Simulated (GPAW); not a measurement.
```
! title: CsHgF3 (Pm-3m): one start, several treatments of the self-energy
! method: DFT, LDA, plane waves, PAW (and 3 further levels or steps)
! program: GPAW 26.7.0
! settings of one run: cutoff 600 eV, GPAW PAW setups 1.2.1 data release, 2×2×2 k-mesh, nbands 331
! cost: 6 runs, 2.6 min in all on 4 MPI ranks of Arm Neoverse V2, shared host (the runs of this entry)
! notes: The cell and positions come from the Crystallography Open Database and are kept as given unless a step says otherwise. Limits: no spin-orbit coupling. Bands and cutoff are finite, so the gap is not at the basis limit. The miss can reach some tenths of an eV and take either sign; the mesh is an error of its own. The program warns of a poor linear fit in the extrapolation of some level, so the extrapolated values are rough. The 2×2×2 mesh is coarse for this cell, which bears on the long-range parts of exchange and screening.
! G0W0, Godby-Needs plasmon pole: 2.420 eV
! one-shot HSE06: 2.743 eV
! G0W0, extrapolated in the cutoff: 2.386 eV
! one-shot PBE0: 3.486 eV
! G0W0, full frequency, Hilbert transform: 2.378 eV
! known limits: not at the basis limit; d shell near the gap, gap tends to lie low; no spin-orbit coupling; coarse k mesh
CELL_PARAMETERS angstrom
4.57000 0.00000 0.00000
0.00000 4.57000 0.00000
0.00000 0.00000 4.57000
ATOMIC_POSITIONS crystal
Cs 0.00000 0.00000 0.00000
Hg 0.50000 0.50000 0.50000
F 0.00000 0.50000 0.50000
F 0.50000 0.00000 0.50000
F 0.50000 0.50000 0.00000
```

[Paths, hosts, dates, memory and timing lines, banners, echoed tables and standing remarks are left out of the program output.]

[Logs are printed without paths, hosts, clocks, repeated set-up lines and the standing remarks that a program may print on its own settings, such as how far it seeks lower states.]

[Runs of the session that timed out or met a known fault of the program may be left out.]

[Hosts, paths, dates, database ids (printed as entryN), source tags and the programs' standing remarks are cut or masked in the printed files.]
